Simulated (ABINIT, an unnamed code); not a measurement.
# B2O3 (Cmc2_1): G0W0 with ABINIT, start to end

Wanted: ground state, empty states, screening and self-energy for B2O3 (Cmc2_1).

Main program and level: ABINIT 10.8.3; LDA and many-body steps on it, plane waves.

This is a report of a sequence of runs, with most program output left out.

## Step 1: Set-up

The structure is orthorhombic, space group Cmc2_1 (No. 36). The conventional cell has a = 7.817 Å, b = 4.618 Å, c = 4.133 Å, α = 90.00°, β = 90.00°, γ = 90.00°. B has 4 O at 1.38 to 1.51 Å nearest. Nearest to O lie 2 B at 1.38 Å. Nearest to O lie 3 B at 1.50 to 1.51 Å. Farther neighbours and most contacts between anions are not listed.

The cell and positions are those that the Materials Project relaxed with its own functionals (PBE, PBE+U or r2SCAN), kept fixed.

## Step 2: Ground state

This step: ABINIT 10.8.3; DFT, LDA, plane waves, norm-conserving pseudopotentials.

The ground-state density comes first.

The input, run.abi:

```
acell 3*1.0 Angstrom
rprim 
  3.908652957500 -2.309224812200 0.000000000000
  3.908652957500 2.309224812200 0.000000000000
  0.000000000000 0.000000000000 4.133428500000
ntypat 2
znucl 5 8
natom 10
typat 1 1 1 1 2 2 2 2 2 2
xred 
  0.324448730000 0.005559930000 0.432205470000
  0.675551270000 0.994440070000 0.932205470000
  0.005559930000 0.324448730000 0.932205470000
  0.994440070000 0.675551270000 0.432205470000
  0.245118930000 0.754881070000 0.499814370000
  0.754881070000 0.245118930000 0.999814370000
  0.660523020000 0.921122190000 0.581586350000
  0.339476980000 0.078877810000 0.081586350000
  0.921122190000 0.660523020000 0.081586350000
  0.078877810000 0.339476980000 0.581586350000
pp_dirpath "pseudos"
pseudos "B.upf, O.upf"
ecut 36
ngkpt 6 6 6
nshiftk 1
shiftk 0 0 0
kptopt 1
chksymbreak 0
nband 33
occopt 1
tolvrs 1e-10
nstep 60
prtwf 0
optforces 0
optstress 0
indata_prefix "in"
outdata_prefix "out"
tmpdata_prefix "tmp"
```

Run with:

```bash
$ OMP_NUM_THREADS=1 mpirun -n 4 abinit run.abi > log
```

Elapsed: 79 s, on 4 MPI ranks of Arm Neoverse V2, shared host; peak memory 0.47 GiB; 5.2 min of CPU time.

Numbers from this step:

```
total energy               : -3029.0298 eV
gap                        : 8.434 eV
k of the valence top       : -0.1667, 0.1667, 0.3333
k of the conduction bottom : 0, 0, 0
least direct gap           : 8.726 eV
```

The gap is indirect, with the least direct gap 0.29 eV higher.

## Step 3: Bands along the symmetry lines

Levels along a band path, at the cheap level, show where the edges lie and whether the meshes to come will hold them.

Edit run.abi of step 2 so:

```diff
@@ -23,14 +23,62 @@
 ecut 36
-ngkpt 6 6 6
-nshiftk 1
-shiftk 0 0 0
-kptopt 1
-chksymbreak 0
-nband 33
-occopt 1
-tolvrs 1e-10
-nstep 60
+iscf -2
+irdden 1
+kptopt 0
+nkpt 48
+kpt 
+  0.00000000 0.00000000 0.00000000
+  0.12500000 0.12500000 0.00000000
+  0.25000000 0.25000000 0.00000000
+  0.37500000 0.37500000 0.00000000
+  0.50000000 0.50000000 0.00000000
+  0.54068485 0.45931515 0.00000000
+  0.58136970 0.41863030 0.00000000
+  0.62205455 0.37794545 0.00000000
+  0.66273940 0.33726060 0.00000000
+  0.33726060 -0.33726060 0.00000000
+  0.25294545 -0.25294545 0.00000000
+  0.16863030 -0.16863030 0.00000000
+  0.08431515 -0.08431515 0.00000000
+  0.00000000 0.00000000 0.00000000
+  0.00000000 0.00000000 -0.12500000
+  0.00000000 0.00000000 -0.25000000
+  0.00000000 0.00000000 -0.37500000
+  0.00000000 0.00000000 -0.50000000
+  0.08431515 -0.08431515 -0.50000000
+  0.16863030 -0.16863030 -0.50000000
+  0.25294545 -0.25294545 -0.50000000
+  0.33726060 -0.33726060 -0.50000000
+  0.66273940 0.33726060 -0.50000000
+  0.62205455 0.37794545 -0.50000000
+  0.58136970 0.41863030 -0.50000000
+  0.54068485 0.45931515 -0.50000000
+  0.50000000 0.50000000 -0.50000000
+  0.50000000 0.50000000 -0.37500000
+  0.50000000 0.50000000 -0.25000000
+  0.50000000 0.50000000 -0.12500000
+  0.50000000 0.50000000 0.00000000
+  0.00000000 0.00000000 0.00000000
+  0.12500000 0.00000000 0.00000000
+  0.25000000 0.00000000 0.00000000
+  0.37500000 0.00000000 0.00000000
+  0.50000000 0.00000000 0.00000000
+  0.50000000 0.00000000 -0.12500000
+  0.50000000 0.00000000 -0.25000000
+  0.50000000 0.00000000 -0.37500000
+  0.50000000 0.00000000 -0.50000000
+  0.37500000 0.00000000 -0.50000000
+  0.25000000 0.00000000 -0.50000000
+  0.12500000 0.00000000 -0.50000000
+  0.00000000 0.00000000 -0.50000000
+  0.12500000 0.12500000 -0.50000000
+  0.25000000 0.25000000 -0.50000000
+  0.37500000 0.37500000 -0.50000000
+  0.50000000 0.50000000 -0.50000000
+istwfk *1
+nband 31
+nbdbuf 2
+tolwfr 1e-08
+nstep 40
 prtwf 0
-optforces 0
-optstress 0
+prtvol 0
 indata_prefix "in"
```

Elapsed: 43 s, on 4 MPI ranks; peak memory 0.41 GiB; 2.8 min of CPU time.

Numbers from this step:

* gap: 8.453 eV
* k of the valence top: 0, 0, -0.375
* k of the conduction bottom: 0, 0, 0
* least direct gap: 8.726 eV

The gap is 8.453 eV, +0.019 eV from the run before at this level.

Electronic bands along the path, in eV, zero at the top of the highest filled band:

```
     point  band 21  band 22  band 23  band 24  band 25  band 26  band 27  band 28
         Γ    -1.43    -0.64    -0.30    -0.27     8.45     8.98     9.51    10.34
   halfway    -1.07    -0.70    -0.51    -0.47     8.92     8.94     9.20    10.50
         Y    -0.89    -0.79    -0.77    -0.43     9.03     9.40     9.56    10.12
   halfway    -0.96    -0.88    -0.84    -0.45     8.79     9.23    10.20    10.29
        F0    -1.15    -0.84    -0.80    -0.39     8.68     9.42    10.20    11.11
jump to Δ0    -1.15    -0.84    -0.80    -0.39     8.68     9.42    10.20    11.11
   halfway    -1.54    -0.74    -0.70    -0.08     9.17     9.28     9.72    10.31
         Γ    -1.43    -0.64    -0.30    -0.27     8.45     8.98     9.51    10.34
   halfway    -1.04    -0.85    -0.28    -0.09     9.38     9.49     9.66     9.77
         Z    -0.82    -0.82    -0.03    -0.03     8.88     8.88    10.50    10.50
   halfway    -1.03    -1.03    -0.09    -0.09     9.16     9.16    10.13    10.13
        B0    -1.13    -1.13    -0.41    -0.41     9.26     9.26     9.85     9.85
jump to G0    -1.13    -1.13    -0.41    -0.41     9.26     9.26     9.85     9.85
   halfway    -1.41    -1.41    -0.49    -0.49     9.24     9.24     9.59     9.59
         T    -1.28    -1.28    -0.52    -0.52     9.26     9.26     9.47     9.47
   halfway    -1.13    -0.99    -0.70    -0.45     9.12     9.16    10.10    10.11
         Y    -0.89    -0.79    -0.77    -0.43     9.03     9.40     9.56    10.12
 jump to Γ    -1.43    -0.64    -0.30    -0.27     8.45     8.98     9.51    10.34
   halfway    -1.46    -0.64    -0.58    -0.21     9.02     9.28     9.47    10.44
         S    -1.41    -0.79    -0.45    -0.22     9.47     9.57     9.62    10.36
   halfway    -0.82    -0.73    -0.41    -0.26     8.97     9.24    10.00    10.32
         R    -0.55    -0.55    -0.34    -0.34     9.36     9.36    10.20    10.20
   halfway    -0.90    -0.90    -0.08    -0.08     9.09     9.09    10.35    10.35
         Z    -0.82    -0.82    -0.03    -0.03     8.88     8.88    10.50    10.50
   halfway    -1.04    -1.04    -0.16    -0.16     9.00     9.00    10.10    10.10
         T    -1.28    -1.28    -0.52    -0.52     9.26     9.26     9.47     9.47
```

## Step 4: Empty states on the mesh, 3×3×2 mesh, 66 bands

The sums over transitions need many empty states on a uniform mesh; this step solves for them.

The input, run.abi:

```
acell 3*1.0 Angstrom
rprim 
  3.908652957500 -2.309224812200 0.000000000000
  3.908652957500 2.309224812200 0.000000000000
  0.000000000000 0.000000000000 4.133428500000
ntypat 2
znucl 5 8
natom 10
typat 1 1 1 1 2 2 2 2 2 2
xred 
  0.324448730000 0.005559930000 0.432205470000
  0.675551270000 0.994440070000 0.932205470000
  0.005559930000 0.324448730000 0.932205470000
  0.994440070000 0.675551270000 0.432205470000
  0.245118930000 0.754881070000 0.499814370000
  0.754881070000 0.245118930000 0.999814370000
  0.660523020000 0.921122190000 0.581586350000
  0.339476980000 0.078877810000 0.081586350000
  0.921122190000 0.660523020000 0.081586350000
  0.078877810000 0.339476980000 0.581586350000
pp_dirpath "pseudos"
pseudos "B.upf, O.upf"
ecut 36
ngkpt 3 3 2
nshiftk 1
shiftk 0 0 0
kptopt 1
chksymbreak 0
iscf -2
irdden 1
istwfk *1
nband 66
nbdbuf 6
tolwfr 1e-09
nstep 60
prtvol 0
indata_prefix "in"
outdata_prefix "out"
tmpdata_prefix "tmp"
```

Run time: 15 s. Hardware: 4 MPI ranks; peak memory 0.34 GiB.

Numbers from this step:

- gap: 8.480 eV
- k of the valence top: 0, 0, 0.5
- k of the conduction bottom: 0, 0, 0
- least direct gap: 8.726 eV
- k points computed: 8
- lowest point of the top converged band, above the valence top: 29.24 eV

On this mesh the gap is 8.480 eV. The earlier step found 8.434 eV, so this mesh misses an edge.

## Step 5: Screening, 3×3×2 mesh, 60 bands, screening to 98 eV

The RPA dielectric matrix is built and inverted for each q.

This step: RPA screening on LDA, plane waves, norm-conserving pseudopotentials.

Edit run.abi of step 4 so:

```diff
@@ -28,10 +28,11 @@
 chksymbreak 0
-iscf -2
-irdden 1
 istwfk *1
-nband 66
-nbdbuf 6
-tolwfr 1e-09
-nstep 60
-prtvol 0
+occopt 1
+irdwfk 1
+optdriver 3
+nband 60
+ecuteps 3.6
+inclvkb 2
+awtr 1
+symchi 1
 indata_prefix "in"
```

Elapsed: 18 s, on 4 MPI ranks; peak memory 1.2 GiB.

Numbers from this step:

```yaml
eps_infinity_with_local_fields_on_this_mesh_along_the_program_s_q_direction: 2.909
the_same_without_local_fields: 3.018
plasma_frequency: 29.78 eV
plane_waves_in_the_screening_matrix: 163
```

Local fields lower ε∞ by 4 %. On a Γ-centred mesh this coarse the value itself is usually too large, while a short band sum pulls it down.

## Step 6: Self-energy, 3×3×2 mesh, 60 bands, screening to 98 eV

The self-energy is evaluated for the states that the input lists, and the levels follow from it, in one-shot runs by the linearised quasiparticle equation.

This step: G0W0 on LDA, plane waves, norm-conserving pseudopotentials.

Edit run.abi of step 5 so:

```diff
@@ -31,8 +31,17 @@
 irdwfk 1
-optdriver 3
+optdriver 4
 nband 60
+gwcalctyp 0
+ecutsigx 36
+symsigma 1
+nkptgw 2
+kptgw 
+  0.0000000000 0.0000000000 0.5000000000
+  0.0000000000 0.0000000000 0.0000000000
+bdgw 
+  23 26
+  23 26
 ecuteps 3.6
-inclvkb 2
-awtr 1
-symchi 1
+irdscr 1
+ppmodel 1
 indata_prefix "in"
```

Elapsed: 3.8 s, on 4 MPI ranks; peak memory 0.69 GiB; 15 s of CPU time.

This step gave:

| Quantity | Value |
| --- | --- |
| G0W0 gap on the points computed | 11.43 eV |
| starting gap on the mesh | 8.480 eV |
| k of the valence top | 0, 0, 0.5 |
| k of the conduction bottom | 0, 0, 0 |
| Z at the valence top | 0.826 |
| Z at the conduction bottom | 0.872 |
| least direct G0W0 gap on the computed points | 11.67 eV |

The gap on the mesh goes from 8.48 eV to 11.43 eV, a correction of +2.95 eV. The start differs from the 8.43 eV found before because the two sample other k points.

Limits: finite bands, cutoff and mesh; coarse k mesh. v1 is the top filled band, c1 the lowest empty one. Levels before and after the correction, in eV, zero at the valence-band top of each column:

```csv
,conduction bottom,valence top
Kohn-Sham,8.48,0.00
G0W0,11.43,0.00
```

```csv
,level,energy (eV)
Kohn-Sham,(0 0 0.5) v2-v1,0.000
Kohn-Sham,(0 0 0.5) c1-c2,8.902
Kohn-Sham,Γ v2,-0.273
Kohn-Sham,Γ v1,-0.245
Kohn-Sham,Γ c1,8.480
Kohn-Sham,Γ c2,9.007
G0W0,(0 0 0.5) v2-v1,0.000
G0W0,(0 0 0.5) c1-c2,12.428
G0W0,Γ v2,-0.341
G0W0,Γ v1,-0.231
G0W0,Γ c1,11.434
G0W0,Γ c2,12.664
```

## Step 7: Where the time went

Times are wall times on 4 MPI ranks of Arm Neoverse V2, shared host, good to a factor of about two.

| step | time | share | memory (GiB) |
| --- | --- | --- | --- |
| ground state | 79 s | 50 % | 0.47 |
| bands along the symmetry lines | 43 s | 27 % | 0.41 |
| empty states on the mesh | 15 s | 9 % | 0.34 |
| screening | 18 s | 12 % | 1.2 |
| self-energy | 3.8 s | 2 % | 0.69 |

## Step 8: Summary of results

```json
{
 "LDA gap": "8.43 eV, indirect",
 "G0W0 gap on the mesh": "11.43 eV",
 "G0W0 gap over the zone (rigid shift)": "11.39 eV",
 "GW settings": "3×3×2 mesh, 60 bands, screening to 98 eV, Godby-Needs plasmon pole",
 "known limits": "not at the basis limit; coarse k mesh"
}
```

G0W0 moves the gap on the mesh from 8.48 eV to 11.43 eV (+2.95 eV), with Z of 0.83 and 0.87 at the edges. The mesh misses the band edges by 0.05 eV in all; a rigid shift gives 11.39 eV for the zone. Local fields lower the RPA ε∞ on this mesh from 3.02 to 2.91; a Γ-centred mesh this coarse tends to raise both, most where the direct gap is narrow, while a short band sum lowers them. Only 2 of the mesh's irreducible points were corrected, so a valley elsewhere could overtake. The dearest step here is «ground state». Bands and cutoff are finite, so the gap is not at the basis limit. The miss can reach some tenths of an eV and take either sign; the mesh is an error of its own. In the G0W0 run levels were corrected at 2 k points alone, so a gap called «on the mesh» is the least over those, and an edge elsewhere would be missed. The 3×3×2 mesh is coarse for this cell, which bears on the long-range parts of exchange and screening.

[Paths, hosts, dates, memory and timing lines, banners, echoed tables and standing remarks are left out of the program output.]

[Logs are printed without paths, hosts, clocks, repeated set-up lines and the standing remarks that a program may print on its own settings, such as how far it seeks lower states.]

[Runs of the session that timed out or met a known fault of the program may be left out.]

[Hosts, paths, dates, database ids (printed as entryN), source tags and the programs' standing remarks are cut or masked in the printed files.]

[G0W0 gaps are taken among the corrected bands and points alone; a level outside them can change the order at an edge.]

[Where the unnamed code stands beside ABINIT at settings called matched, ABINIT's density can come from a denser mesh and the files from another edition; pairs whose starting gaps differed by over 0.03 eV were left out, so agreement reads better than it is.]
